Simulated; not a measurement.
**Na3B20 (Cmmm) as a reference phase**

Wanted: Na3B20 (Cmmm) at rest, in the settings of the defect cells.

Main program and level: unnamed code; plane-wave PAW DFT, r2SCAN; relaxation of a reference phase for chemical potentials; PAW set soft_1.

## (1) Starting point

The structure is orthorhombic, space group Cmmm (No. 65). Conventional cell: a = 5.675 Å, b = 18.631 Å, c = 4.126 Å, α = 90.00°, β = 90.00°, γ = 90.00°. Na has 20 B at 2.67 to 3.05 Å nearest. Nearest to Na lie 20 B at 2.96 to 3.10 Å. B has 10 B at 1.64 to 2.85 Å and 2 Na at 2.88 Å nearest. Nearest to B lie 8 B at 1.64 to 2.70 Å and 2 Na at 2.85 Å. Nearest to B lie 9 B at 1.72 to 3.02 Å and 2 Na at 3.05 Å. B has 6 B at 1.66 to 2.47 Å and 4 Na at 2.67 to 2.96 Å nearest. Farther neighbours are not listed.

## (2) Reference phase

Lattice and positions are set free, within the symmetry that the program keeps.

File r2scan/input.yaml:

```yaml
crystal:
  lattice:
    - [2.8376694, -9.3153018, 0.0]
    - [2.8376694, 9.3153018, 0.0]
    - [0.0, 0.0, 4.1262631]
  atoms:
    - { symbol: Na, position: [0.36401613, 0.63598387, 0.0] }
    - { symbol: Na, position: [0.63598387, 0.36401613, 0.0] }
    - { symbol: Na, position: [0.0, 0.0, 0.0] }
    - { symbol: B, position: [0.74417762, 0.25582238, 0.5] }
    - { symbol: B, position: [0.25582238, 0.74417762, 0.5] }
    - { symbol: B, position: [0.43149884, 0.02677356, 0.5] }
    - { symbol: B, position: [0.17396268, 0.82603732, 0.207835] }
    - { symbol: B, position: [0.82603732, 0.17396268, 0.207835] }
    - { symbol: B, position: [0.82603732, 0.17396268, 0.792165] }
    - { symbol: B, position: [0.17396268, 0.82603732, 0.792165] }
    - { symbol: B, position: [0.5, 0.5, 0.20095249] }
    - { symbol: B, position: [0.5, 0.5, 0.79904751] }
    - { symbol: B, position: [0.70287695, 0.60899829, 0.5] }
    - { symbol: B, position: [0.29712305, 0.39100171, 0.5] }
    - { symbol: B, position: [0.60899829, 0.70287695, 0.5] }
    - { symbol: B, position: [0.39100171, 0.29712305, 0.5] }
    - { symbol: B, position: [0.96524464, 0.7347393, 0.5] }
    - { symbol: B, position: [0.03475536, 0.2652607, 0.5] }
    - { symbol: B, position: [0.7347393, 0.96524464, 0.5] }
    - { symbol: B, position: [0.2652607, 0.03475536, 0.5] }
    - { symbol: B, position: [0.97322644, 0.56850116, 0.5] }
    - { symbol: B, position: [0.02677356, 0.43149884, 0.5] }
    - { symbol: B, position: [0.56850116, 0.97322644, 0.5] }
basis:
  ecutwfc: 500
  xc_grid: 2
hamiltonian:
  xc: r2scan
  pseudopotentials: { kind: paw, paw: { folder: soft_1 } }
kpoints:
  mp_grid: { grid: [7, 7, 9] }
scf:
  occupations: { method: fermi_dirac, width: 0.05 }
  max_iter: 150
output:
  forces: true
  stress: true
relax:
  f_tol: 0.01
  max_steps: 60
  cell: {}
checkpoint:
  write: "../r2scan.run"
  compress: false
  write_wavefunctions: false
  write_every: 100000
```

Started as:

```bash
$ dft run input.yaml --threads 4 --pin off --max-ram 6594MiB --backend cpu --events-out ev --progress --plain --runs-dir out
```

Numbers of over 12 decimals in the logs are rounded to 6 here.

The program printed:

```text
[... repeated set-up lines and file paths are left out, and long positions are rounded to six places ...]
Engine: dft, aarch64-unknown-linux-gnu
Pseudopotentials: kind: paw
Pseudopotential: Na, paw, valence charge 9, recommended cutoff 500 eV (meta_gga), soft_1/Na.paw
Pseudopotential: B, paw, valence charge 3, recommended cutoff 500 eV (meta_gga), soft_1/B.paw
Functional definition: r2SCAN
  parameter k0 = 0.174
  parameter k1 = 0.065
  parameter a1 = 4.9479
  exchange = r2scan_x(k0 = k0, k1 = k1, a1 = a1)
  correlation = r2scan_c
Crystal: 23 atoms, lattice volume = 218.145 Å³
Basis set: ecut = 500 eV, 5561 PW (Γ), exchange–correlation on 144×144×64 points (8 copies of the dense FFT grid, shifted against one another)
Bands: 67, of which v1, the nominal top of the filled ones, is band 44 counted from 1 (43 counted from 0)
Symmetry: 8 space group operations
Space group: Cmmm (ITA 65), of the structure as read, at distance tolerance 6.0e-5 Å
k-points: 80 of 441
Non-local potential: Na, projectors of the file, l = 0: 3, l = 1: 2, l = 2: 1
Non-local potential: B, projectors of the file, l = 0: 2, l = 1: 2, l = 2: 1
PAW form: soft (Blöchl's): semilocal exchange-correlation on the pseudo side does not see the compensation charge
PAW frozen core: Na, regenerated for the run's functional (the file was generated under x = pbe(κ = 0.804, μ = 0.219515), c = pbe(β = 0.066725))
PAW frozen core: B, regenerated for the run's functional (the file was generated under x = pbe(κ = 0.804, μ = 0.219515), c = pbe(β = 0.066725))
PAW one-centre angular grid: Na, 302 points (default); XC on 317 of its mesh's 2451 points in the sphere
PAW one-centre angular grid: B, 302 points (default); XC on 223 of its mesh's 2233 points in the sphere
Initial density: superposition of atomic densities (chi_scale 0.1, normalization cell, long waves kept (reshape's long-wave potential 0.35 eV rms))
Initial wavefunctions: pseudopotential atomic-orbital guess
Functional: x = r2scan, c = r2scan; τ floored in thin density (d = 2e-4 eV/Å³)
SCF iter   1: F=—  HF=-7606.269522 eV  |F-HF|=—  |Δ(HF+E_count)|=         —  Δρ=7.87e-2  dr2=2.56e1  dr2_τ=3.50e0  ethr=3.10e-3  ⟨swp⟩=6.0  Hψ=24590  notcnv=0  defer=518
preconditioner: auto → Kerker (q_TF=auto, 2.341 Å⁻¹)  [metal: Δε(μ)=0.003 eV  Ē_g=13.015 eV  σ=0.050 eV  W_gap=0.01  n_scr=50 (ndim 8)  ℏωp=20.0 eV  f_vac=0.000  D(μ)=1.76/eV (n_scr^D=6)]
SCF iter   2: F=—  HF=-7602.402807 eV  |F-HF|=—  |Δ(HF+E_count)|=    3.87e0  Δρ=4.84e-2  dr2=1.27e1  dr2_τ=6.65e-2  ethr=3.10e-3  ⟨swp⟩=2.5  Hψ=10104  notcnv=0  defer=1324
SCF iter   3: F=—  HF=-7599.190553 eV  |F-HF|=—  |Δ(HF+E_count)|=    3.21e0  Δρ=1.10e-2  dr2=8.51e-1  dr2_τ=9.84e-3  ethr=3.10e-3  ⟨swp⟩=3.6  Hψ=8540  notcnv=0  defer=1336
SCF iter   4: F=—  HF=-7599.199449 eV  |F-HF|=—  |Δ(HF+E_count)|=   8.90e-3  Δρ=5.72e-3  dr2=2.23e-1  dr2_τ=1.53e-3  ethr=9.79e-4  ⟨swp⟩=2.5  Hψ=6872  notcnv=0  defer=1348
SCF iter   5: F=—  HF=-7599.175153 eV  |F-HF|=—  |Δ(HF+E_count)|=   2.43e-2  Δρ=1.66e-3  dr2=2.71e-2  dr2_τ=2.85e-4  ethr=2.56e-4  ⟨swp⟩=2.7  Hψ=7586  notcnv=0  defer=1348
SCF iter   6: F=—  HF=-7599.175197 eV  |F-HF|=—  |Δ(HF+E_count)|=   4.37e-5  Δρ=6.83e-4  dr2=5.51e-3  dr2_τ=5.61e-5  ethr=3.11e-5  ⟨swp⟩=2.6  Hψ=6667  notcnv=0  defer=1348
SCF iter   7: F=—  HF=-7599.174387 eV  |F-HF|=—  |Δ(HF+E_count)|=   8.10e-4  Δρ=3.25e-4  dr2=1.26e-3  dr2_τ=7.60e-6  ethr=6.33e-6  ⟨swp⟩=2.5  Hψ=6207  notcnv=0  defer=1348
SCF iter   8: F=—  HF=-7599.174139 eV  |F-HF|=—  |Δ(HF+E_count)|=   2.48e-4  Δρ=1.38e-4  dr2=1.25e-4  dr2_τ=2.38e-6  ethr=1.44e-6  ⟨swp⟩=2.2  Hψ=5774  notcnv=0  defer=1348
SCF iter   9: F=—  HF=-7599.174123 eV  |F-HF|=—  |Δ(HF+E_count)|=   1.65e-5  Δρ=5.81e-5  dr2=1.23e-5  dr2_τ=1.28e-7  ethr=1.43e-7  ⟨swp⟩=2.0  Hψ=7346  notcnv=0  defer=1348
SCF iter  10: F=—  HF=-7599.174179 eV  |F-HF|=—  |Δ(HF+E_count)|=   5.59e-5  Δρ=1.81e-5  dr2=2.06e-6  dr2_τ=6.18e-8  ethr=1.42e-8  ⟨swp⟩=2.0  Hψ=8275  notcnv=0  defer=1348
SCF iter  11: F=—  HF=-7599.174178 eV  |F-HF|=—  |Δ(HF+E_count)|=   4.61e-7  Δρ=6.66e-6  dr2=2.53e-7  dr2_τ=5.95e-9  ethr=2.37e-9  ⟨swp⟩=2.0  Hψ=7287  notcnv=0  defer=1348
SCF iter  12: F=-7599.174178 eV  HF=-7599.174178 eV  |F-HF|=3.94e-9  |Δ(HF+E_count)|=   4.28e-8  Δρ=2.07e-6  dr2=2.01e-8  dr2_τ=5.56e-10  ethr=1.15e-10  ⟨swp⟩=4.0  Hψ=14542  notcnv=0
SCF 1 converged in 12 iterations: F = -7599.174178 eV  dr2 = 2.01e-8
  greatest PAW one-centre occupation: 1.002 electrons in one spin orbital (limit 2), on the Na atom at site 1 (counted from 0), in its partial waves of l = 0
relax step   1: F+E_penalty+E_count = -7599.17417815 eV  Δ(F+E_penalty+E_count) = +0.000e0 eV  max|allowed force component| = 4.696e-2 eV/Å  Δτ_max = 0.0000 Å  P = -0.082 GPa  Ω = 218.145 Å³  (12 SCF iters, dr2 threshold 1.00e-7 eV, accepted)
[... the SCF cycles and remarks between the steps are left out from here to the last step ...]
relax step   2: F+E_penalty+E_count = -7599.17459714 eV  Δ(F+E_penalty+E_count) = -4.190e-4 eV  max|allowed force component| = 2.263e-2 eV/Å  Δτ_max = 0.0058 Å  P = -0.062 GPa  Ω = 218.155 Å³  energy of the carried Pulay correction = -6.761e-7 eV  (6 SCF iters, dr2 threshold 1.38e-7 eV, accepted)
relax step   3: F+E_penalty+E_count = -7599.17471639 eV  Δ(F+E_penalty+E_count) = -1.192e-4 eV  max|allowed force component| = 7.597e-3 eV/Å  Δτ_max = 0.0009 Å  P = -0.020 GPa  Ω = 218.126 Å³  energy of the carried Pulay correction = +1.359e-6 eV  (5 SCF iters, dr2 threshold 3.20e-8 eV, accepted)
Initial wavefunctions: pseudopotential atomic-orbital guess (no wavefunctions were taken with the density)
iter 1 solved again at ethr=1.78e-7 eV; its pass at ethr=3.10e-3 eV (dr2=1.55e-4 eV) is discarded
SCF iter   1: F=—  HF=-7599.174658 eV  |F-HF|=—  |Δ(HF+E_count)|=         —  Δρ=1.85e-6  dr2=9.80e-9  dr2_τ=9.08e-10  ethr=1.78e-7  ⟨swp⟩=6.1  Hψ=42625  notcnv=0  defer=4
eigensolver tolerance schedule: the retry pair's looser diagonalisation over-reported the residual by 15767.81 of it (diagonalisation noise at 9.40 of the residual, at the tolerance the schedule requests for it); [...]
SCF iter   2: F=—  HF=-7599.174715 eV  |F-HF|=—  |Δ(HF+E_count)|=   5.65e-5  Δρ=1.12e-6  dr2=4.37e-9  dr2_τ=8.45e-10  ethr=1.13e-11  ⟨swp⟩=4.0  Hψ=13417  notcnv=0  defer=2
SCF iter   3: F=—  HF=-7599.174715 eV  |F-HF|=—  |Δ(HF+E_count)|=  8.19e-11  Δρ=6.51e-7  dr2=2.22e-9  dr2_τ=3.90e-11  ethr=5.02e-12  ⟨swp⟩=1.0  Hψ=5154  notcnv=0  defer=2
SCF iter   4: F=—  HF=-7599.174715 eV  |F-HF|=—  |Δ(HF+E_count)|=  2.37e-10  Δρ=2.80e-7  dr2=3.09e-10  dr2_τ=4.00e-11  ethr=2.56e-12  ⟨swp⟩=2.4  Hψ=8183  notcnv=0  defer=2
SCF iter   5: F=-7599.174715 eV  HF=-7599.174715 eV  |F-HF|=3.64e-11  |Δ(HF+E_count)|=  4.91e-11  Δρ=1.01e-7  dr2=5.47e-11  dr2_τ=2.97e-12  ethr=1.00e-12  ⟨swp⟩=4.0  Hψ=13680  notcnv=0
SCF 4 converged in 5 iterations: F = -7599.174715 eV  dr2 = 5.47e-11
relax step   4: F+E_penalty+E_count = -7599.17471486 eV  Δ(F+E_penalty+E_count) = +1.532e-6 eV  max|allowed force component| = 7.599e-3 eV/Å  Δτ_max = 0.0000 Å  P = -0.020 GPa  Ω = 218.126 Å³  stress off target by 2.69e-2 GPa  SCF on the basis re-selected at this cell (its energy is not comparable with the rows above)  (5 SCF iters)
basis re-selected at this cell: Δ(F+E_penalty+E_count) = +1.532e-6 eV, ΔP = +0.000 GPa vs the last step (what re-selecting the basis moved, of the pressure what is left beyond the Pulay correction that the steps carried, after the strain that the cell walked [...]
SCF converged after 5 iterations
Free energy (F): -7599.174715 eV
Harris-Foulkes:  -7599.174715 eV  (|F-HF|=3.64e-11)
Internal energy: -7599.160672 eV  (E = F + TS)
E sigma→0 (E₀):  -7599.167694 eV
Entropy (-TS):   -0.014042 eV (-0.611 meV/atom)
Fermi energy:    6.287950 eV
--- Per-component energies (eV) ---
  E_band       = -584.649846
  E_kinetic    = 1331.329995
  E_local      = -4915.803825  (includes V_loc(G=0)·N_el)
  E_nonlocal   = 997.436380
  E_hartree    = 1665.374263
  E_xc         = -744.484973
  E_vxc        = -991.792459  (∫ρ·V_xc dr)
  E_paw        = -2487.583358  (= ΣΔE_a)
  E_vpaw       = -390.644760  (= ΣTr[D̂ρ^β])
  E_aug_tail   = -0.000113  (compensation charges beyond the density's cutoff)
  E_vtau       = 54.076400  (kinetic-family band-sum trace: ∫τ·v_τ [+ j·A + Jᵃ·Aᵃ] dr)
  E_ewald      = -3444.981396
  E_core_change = -0.447646  (= ΣΔE_core)
  E_smearing   = -0.014042  (= −TS)
  E_closure    = 0.000000  (closes the sum)
  Σ components = -7599.174715   (vs F -7599.174715, Δ=0.00e0)
--- Forces (eV/Å), atoms counted from 1 ---
  atom   1  Na     0.00000000    -0.00310927     0.00000000
  atom   2  Na    -0.00000000     0.00310927    -0.00000000
  atom   3  Na     0.00000000    -0.00000000     0.00000000
  atom   4  B     -0.00000000    -0.00102084     0.00000000
  atom   5  B      0.00000000     0.00102084    -0.00000000
  atom   6  B     -0.00759862    -0.00270682     0.00000000
  atom   7  B      0.00000000    -0.00009785     0.00097861
  atom   8  B     -0.00000000     0.00009785     0.00097861
  atom   9  B     -0.00000000     0.00009785    -0.00097861
  atom  10  B     -0.00000000    -0.00009785    -0.00097861
  atom  11  B     -0.00000000     0.00000000     0.00196614
  atom  12  B      0.00000000    -0.00000000    -0.00196614
  atom  13  B     -0.00042810     0.00193845    -0.00000000
  atom  14  B      0.00042810    -0.00193845     0.00000000
  atom  15  B     -0.00042810    -0.00193845     0.00000000
  atom  16  B      0.00042810     0.00193845    -0.00000000
  atom  17  B     -0.00240427    -0.00063188     0.00000000
  atom  18  B      0.00240427     0.00063188    -0.00000000
  atom  19  B     -0.00240427     0.00063188    -0.00000000
  atom  20  B      0.00240427    -0.00063188     0.00000000
  atom  21  B      0.00759862    -0.00270682    -0.00000000
  atom  22  B     -0.00759862     0.00270682     0.00000000
  atom  23  B      0.00759862     0.00270682    -0.00000000
  max |Σ_I F_I| component: 3.47e-18 eV/Å
--- Stress (GPa, compression-positive) ---
       -0.020057       0.000000       0.000000
        0.000000      -0.026874      -0.000000
        0.000000      -0.000000      -0.012287
  P = ⅓ Tr σ = -0.0197 GPa (-0.197 kbar)
--- Relaxed structure (3 steps of the walk, 3 accepted, 1 SCFs on fresh bases) ---
  F+E_penalty+E_count = -7599.17471486 eV   max|allowed force component| = 7.599e-3 eV/Å   (the final SCF, on the basis selected at the relaxed cell)
  cell:  # Å, volume = 218.1263 Å³
    - [2.838072, -9.309738, 1.1799739055442554e-19]
    - [2.838072, 9.309738, -1.1799739055442621e-19]
    - [0, 0, 4.127786]
  atoms:
    - { symbol: Na, position: [0.363684, 0.636316, 0] }
    - { symbol: Na, position: [0.636316, 0.363684, 0] }
    - { symbol: Na, position: [0, 0, 0] }
    - { symbol: B, position: [0.744087, 0.255913, 0.5] }
    - { symbol: B, position: [0.255913, 0.744087, 0.5] }
    - { symbol: B, position: [0.431279, 0.026475, 0.5] }
    - { symbol: B, position: [0.174047, 0.825953, 0.207957] }
    - { symbol: B, position: [0.825953, 0.174047, 0.207957] }
    - { symbol: B, position: [0.825953, 0.174047, 0.792043] }
    - { symbol: B, position: [0.174047, 0.825953, 0.792043] }
    - { symbol: B, position: [0.5, 0.5, 0.201094] }
    - { symbol: B, position: [0.5, 0.5, 0.798906] }
    - { symbol: B, position: [0.702757, 0.608915, 0.5] }
    - { symbol: B, position: [0.297243, 0.391085, 0.5] }
    - { symbol: B, position: [0.608915, 0.702757, 0.5] }
    - { symbol: B, position: [0.391085, 0.297243, 0.5] }
    - { symbol: B, position: [0.965338, 0.734726, 0.5] }
    - { symbol: B, position: [0.034662, 0.265274, 0.5] }
    - { symbol: B, position: [0.734726, 0.965338, 0.5] }
    - { symbol: B, position: [0.265274, 0.034662, 0.5] }
    - { symbol: B, position: [0.973525, 0.568721, 0.5] }
    - { symbol: B, position: [0.026475, 0.431279, 0.5] }
    - { symbol: B, position: [0.568721, 0.973525, 0.5] }
```

It took 98 s on 4 threads of Arm Neoverse V2, shared host; peak memory 1.7 GiB; 6.5 min of CPU time.

Relaxation path:

```
step  energy less that of the first step (eV)  largest force component (eV/Å)  pressure (GPa)  volume (Å³)
   1                                   0.0000                          0.0470           -0.08       218.15
   2                                  -0.0004                          0.0226           -0.06       218.15
   3                                  -0.0005                          0.0076           -0.02       218.13
  4*                                  -0.0005                          0.0076           -0.02       218.13
```

Relaxation steps marked * repeat the geometry before them on a plane-wave basis chosen anew for their cell, so energy and pressure can jump there.

Forces are held to the 8 operations that the run works with; a distortion that breaks them can't arise in this run.

```
conventional cell, symmetrised  before   after  change
                         a (Å)   5.675   5.676  +0.0 %
                         b (Å)  18.631  18.619  -0.1 %
                         c (Å)   4.126   4.128  +0.0 %
              volume (Å³/atom)    9.48    9.48  -0.0 %
```

Final coordinates:

```xyz
23
Lattice="2.8381 -9.3097 0.0000 2.8381 9.3097 0.0000 0.0000 0.0000 4.1278" Properties=species:S:1:pos:R:3 pbc="T T T"
Na    2.8381    2.5381    0.0000
Na    2.8381   -2.5381    0.0000
Na    0.0000    0.0000    0.0000
B     2.8381   -4.5448    2.0639
B     2.8381    4.5448    2.0639
B     1.2991   -3.7686    2.0639
B     2.8381    6.0691    0.8584
B     2.8381   -6.0691    0.8584
B     2.8381   -6.0691    3.2694
B     2.8381    6.0691    3.2694
B     2.8381    0.0000    0.8301
B     2.8381    0.0000    3.2977
B     3.7226   -0.8736    2.0639
B     1.9535    0.8736    2.0639
B     3.7226    0.8736    2.0639
B     1.9535   -0.8736    2.0639
B     4.8249   -2.1469    2.0639
B     0.8512    2.1469    2.0639
B     4.8249    2.1469    2.0639
B     0.8512   -2.1469    2.0639
B     4.3770   -3.7686    2.0639
B     1.2991    3.7686    2.0639
B     4.3770    3.7686    2.0639
```

Numbers from this step:

```
energy per atom on the program's zero : -330.3986 eV
```

## (3) Results

```yaml
formation_energy_from_na_bcc_and_b_alpha_rhombohedral_b12: -0.097 eV/atom
volume_per_atom_start_and_end: 9.48 and 9.48 Å³
cell_vectors_at_the_end_lengths: 9.733, 9.733, 4.128 Å
```

What this shows: The cell shrank by 0.0 % in volume. First to last step the energy falls by 0.001 eV, across changes of basis; the largest move, 0.006 Å, is that of Na1 and 1 other atom alike. The energy per atom is on the program's own zero and has a meaning only in differences between runs alike.

[Logs are printed without paths, hosts, clocks, repeated set-up lines and the standing remarks that a program may print on its own settings, such as how far it seeks lower states.]

[Elemental Th, Pa, Ac and Ra were run at their measured lattice, without relaxation.]

[Hosts, paths, dates, database ids (printed as entryN), source tags and the programs' standing remarks are cut or masked in the printed files.]
